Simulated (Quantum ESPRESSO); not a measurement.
Entries from a set of simulations; values are calculated unless marked as measured.

### Wannier-interpolated electron–phonon scattering in Nb (Im-3m)

It takes space group Im-3m (No. 229, cubic). The conventional cell has a = 3.310 Å, b = 3.310 Å, c = 3.310 Å, α = 90.00°, β = 90.00°, γ = 90.00°. Nearest to Nb lie 8 Nb at 2.87 Å.

```
Nb
1.0
    -1.65521    1.65521    1.65521
     1.65521   -1.65521    1.65521
     1.65521    1.65521   -1.65521
Nb
1
Direct
  0.00000 0.00000 0.00000
```

```
method                                      : DFT PBE, scalar-relativistic, plane waves, PseudoDojo 0.4.1 norm-conserving pseudopotentials
program                                     : Quantum ESPRESSO 7.5
settings of one run                         : cutoff 1115.7 eV, cold occupations, smearing width 0.2721 eV, n Wannier 9, projections Nb: s;p;d, frozen window top 2.5 eV over the Fermi level, coarse k mesh 8×8×8, 4×4×4 q-mesh, 12×12×12 k-mesh
cost                                        : 6 runs, 18 min in all on 4 MPI ranks of Arm Neoverse V2, shared host (the runs of this entry)
notes                                       : A branch goes imaginary (drawn negative), down to -35.2 cm⁻¹ between Γ and H, between computed points or near Γ, where interpolation can make such dips. Off the zone centre all modes solved on the 4×4×4 mesh are real, but the Fourier interpolation between them turns a branch imaginary, down to 35.2i cm⁻¹. Force constants of long range, as near Kohn anomalies, are cut off by so coarse a mesh; a finer q mesh is needed before couplings can be summed, so the chain stops without λ or ρ.
lowest solved frequency off the zone centre : 70.4 cm⁻¹
lowest interpolated frequency on the path   : -35.2 cm⁻¹
band error of the Wannier functions         : 7 meV r.m.s.
```

[The logs of pw.x and epw.x are selected lines.]

[Logs are printed without paths, hosts, clocks, repeated set-up lines and the standing remarks that a program may print on its own settings, such as how far it seeks lower states.]

[Hosts, paths, dates, database ids (printed as entryN), source tags and the programs' standing remarks are cut or masked in the printed files.]
